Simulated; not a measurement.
# Predicting a coupling of SrMn2As2 from a short series in isotropic strain

How does one exchange coupling of SrMn2As2 follow strain? One row of the series is withheld as a test of the fit.

Method: PBEsol; plane-wave spin-polarised DFT, collinear, PAW, exchange couplings from one run's states; PAW set soft_1.

In doubt: couplings from runs with rigid moments are approximate, which bears on exchange couplings and what follows from them.

## (1) Set-up

The structure is trigonal, space group P-3m1 (No. 164). Conventional cell: a = 4.076 Å, b = 4.076 Å, c = 7.351 Å, α = 90.00°, β = 90.00°, γ = 120.00°. Sr has 6 As at 3.14 Å nearest. Nearest to Mn lie 4 As at 2.43 to 2.48 Å. As has 4 Mn at 2.43 to 2.48 Å and 3 Sr at 3.14 Å nearest. Farther neighbours are not listed.

## (2) The reference run

input.yaml reads:

```yaml
crystal:
  lattice:
    - [4.0763099881, 0.0, 0.0]
    - [-2.0381549941, 3.5301880034, 0.0]
    - [0.0, 0.0, 7.351467]
  atoms:
    - { symbol: Sr, position: [0.0, 0.0, 0.0] }
    - { symbol: Mn, position: [0.66666667, 0.33333333, 0.387683], spin: 3.3 }
    - { symbol: Mn, position: [0.33333333, 0.66666667, 0.612317], spin: -3.3 }
    - { symbol: As, position: [0.66666667, 0.33333333, 0.717957] }
    - { symbol: As, position: [0.33333333, 0.66666667, 0.282043] }
magnetization:
  spin_polarized: true
kpoints:
  mp_grid: { grid: [12, 12, 6] }
  band_path:
    path:
      - [0.0, 0.0, 0.0]
      - [0.5, 0.0, 0.0]
      - [0.3333333333, 0.3333333333, 0.0]
      - [0.0, 0.0, 0.0]
      - [0.0, 0.0, 0.5]
      - [0.5, 0.0, 0.5]
      - [0.3333333333, 0.3333333333, 0.5]
    npoints: 11
hamiltonian:
  xc: pbesol
  pseudopotentials: { kind: paw, paw: { folder: soft_1 }, xc_functional: pbe }
scf:
  occupations: { method: fermi_dirac, width: 0.1 }
  lower_state_search: "off"
output:
  write_bands: true
  eigenstates:
    nscf_kmesh: { grid: [12, 12, 6] }
    top_band: c70
    exchange_couplings: { magnetic: [{ species: Mn }], moments: rigid }
checkpoint:
  read: ground.run
```

Started as:

```console
> dft run input.yaml --threads 4 --pin off --max-ram 8192MiB --backend cpu --events-out ev --progress --plain --runs-dir out
```

Numbers of over 12 decimals in the logs are rounded to 6 here.

Log:

```text
[...]
k-point 0 ↑: bands = [... 31 lower, 8.9225, 10.1404, 11.0546, 11.0546, 11.9065, 11.9065, 11.9459, 12.8676, ... 7 higher]
  k-point 1 ↑: bands = [... 31 lower, 8.9434, 9.9829, 11.0216, 11.0216, 11.8155, 11.9138, 11.9138, 13.2192, ... 7 higher]
  k-point 2 ↑: bands = [... 31 lower, 8.9863, 9.6991, 10.9535, 10.9535, 11.7088, 11.9362, 11.9362, 13.2450, ... 7 higher]
  k-point 99 ↓: bands = [... 31 lower, 8.6376, 8.8476, 9.1999, 9.3091, 11.0484, 11.4017, 11.5660, 12.2689, ... 7 higher]
[key lines of the parts left out:]
SCF converged after 3 iterations
Magnetization: -0.0000 μB (35.0000 up, 35.0000 down)
Free energy (F): -20858.326611 eV
Fermi energy:    10.738263 eV
```

Run time: 2.1 min. Hardware: 4 threads of Arm Neoverse V2, shared host; peak memory 1.4 GiB; 8.4 min of CPU time.

The state is antiferromagnetic, the couplings are taken by the formula for rigid moments, and E = −Σ J_ij e_i·e_j over ordered pairs of unit vectors. The series follows the Mn–Mn pairs at 2.88 Å that are the strongest in this run. The other runs scale the cell and the atoms with it by 1 + ε, without relaxing, and converge the same order anew.

## (3) The series

| strain ε (%) | J (meV) | mean-field temperature (K) | largest moment (μB) | cheapest rotation on the mesh | gap |
| --- | --- | --- | --- | --- | --- |
| -4 | -28.86 | 527 | 2.71 | not negative | none |
| -2 | ? | ? | ? | ? | ? |
| -1 | -39.17 | 675 | 3.14 | not negative | none |
| 0 | -40.67 | 685 | 3.26 | not negative | none |
| +1 | -41.81 | 686 | 3.37 | not negative | none |
| +2 | -42.45 | 680 | 3.47 | not negative | none |
| +4 | -42.49 | 657 | 3.66 | not negative | none |

The cheapest rotation is the lowest energy of a small turn of the moments; a negative one marks a state that is not the lowest by its couplings. Wanted: J at strain ε = -2 %.

## (4) The fit

J is a net of several terms, and no law is assured; as a first guess try a power of the distance, |J| ∝ d^(−n), a straight line of ln|J| against ln(1 + ε): ln|J| = a + b ln(1 + ε), with n = −b.

| x = ln(1 + ε) | y = ln\|J\| | x − x̄ | y − ȳ | fit |
| --- | --- | --- | --- | --- |
| -0.04082 | 3.362 | -0.0438 | -0.299 | 3.450 |
| -0.01005 | 3.668 | -0.0131 | 0.00681 | 3.598 |
| 0 | 3.705 | -0.00302 | 0.0444 | 3.647 |
| 0.009950 | 3.733 | 0.00693 | 0.0720 | 3.694 |
| 0.01980 | 3.748 | 0.0168 | 0.0872 | 3.742 |
| 0.03922 | 3.749 | 0.0362 | 0.0882 | 3.835 |

With x̄ = 0.003017 and ȳ = 3.661, least squares gives b = Σ(x − x̄)(y − ȳ)/Σ(x − x̄)² = 4.817 and a = ȳ − b x̄ = 3.647. At x = -0.02020 the line gives y = 3.549, so J = -34.8 meV.

## (5) Summary of results

| Item | Value |
| --- | --- |
| J predicted by the fit | -34.8 meV |
| J of the withheld run | -36.7 meV |
| mean-field temperature of the withheld run | 645 K |
| largest moment of the withheld run | 3.01 μB |
| its cheapest rotation and gap | not negative, none |

In words: The fit predicts -34.8 meV, and the withheld run gave -36.7 meV: a miss of 5.2 %. The line holds the rows used within 10 % of J, so the simple law is only rough over this range. No exponent is read from so poor a fit. At constrained moments the reference run gives -38.8 meV for these pairs.

Caveats: Computed site moments are counted inside spheres whose size follows the cell. Couplings at rigid moments can miss size and sign. Atoms were strained with the cell and not relaxed. Temperatures are mean-field values for classical spins, which lie above the model's own transition. Against total energies, these couplings put the other orders at 8.7 meV («antiferro q=(0,0,1/2) +−−+», self-consistent 9.5), 108 meV («antiferro q=(0,1/2,1/2) +−+−», self-consistent 165), 107 meV («antiferro q=(0,1/2,0) +−+−», self-consistent 176) and 257 meV («ferro ++», self-consistent 243) a magnetic atom above «antiferro +−» (free energies at a smearing of 0.1 eV; pairs out to 11.7 Å, the last 1 Å of which moves the sums by up to 0.82 meV; q in fractions of the reciprocal vectors of the smallest cell). The cell is a computed entry of a database, at its computed volume; whether it is the phase that this substance takes at low temperature was not checked, so the results belong to this structure alone. The program's own search for lower states was off in the run that this rests on.

[Logs and program files are shortened in this print: banners, set-up blocks, solver, clock and traceback lines can be left out without a mark of their own.]

[Logs are printed without paths, hosts, clocks, repeated set-up lines and the standing remarks that a program may print on its own settings, such as how far it seeks lower states.]

[Hosts, paths, dates, database ids (printed as entryN), source tags and the programs' standing remarks are cut or masked in the printed files.]

[Where a cell is said to come from a database of computed structures, the database is the Materials Project.]
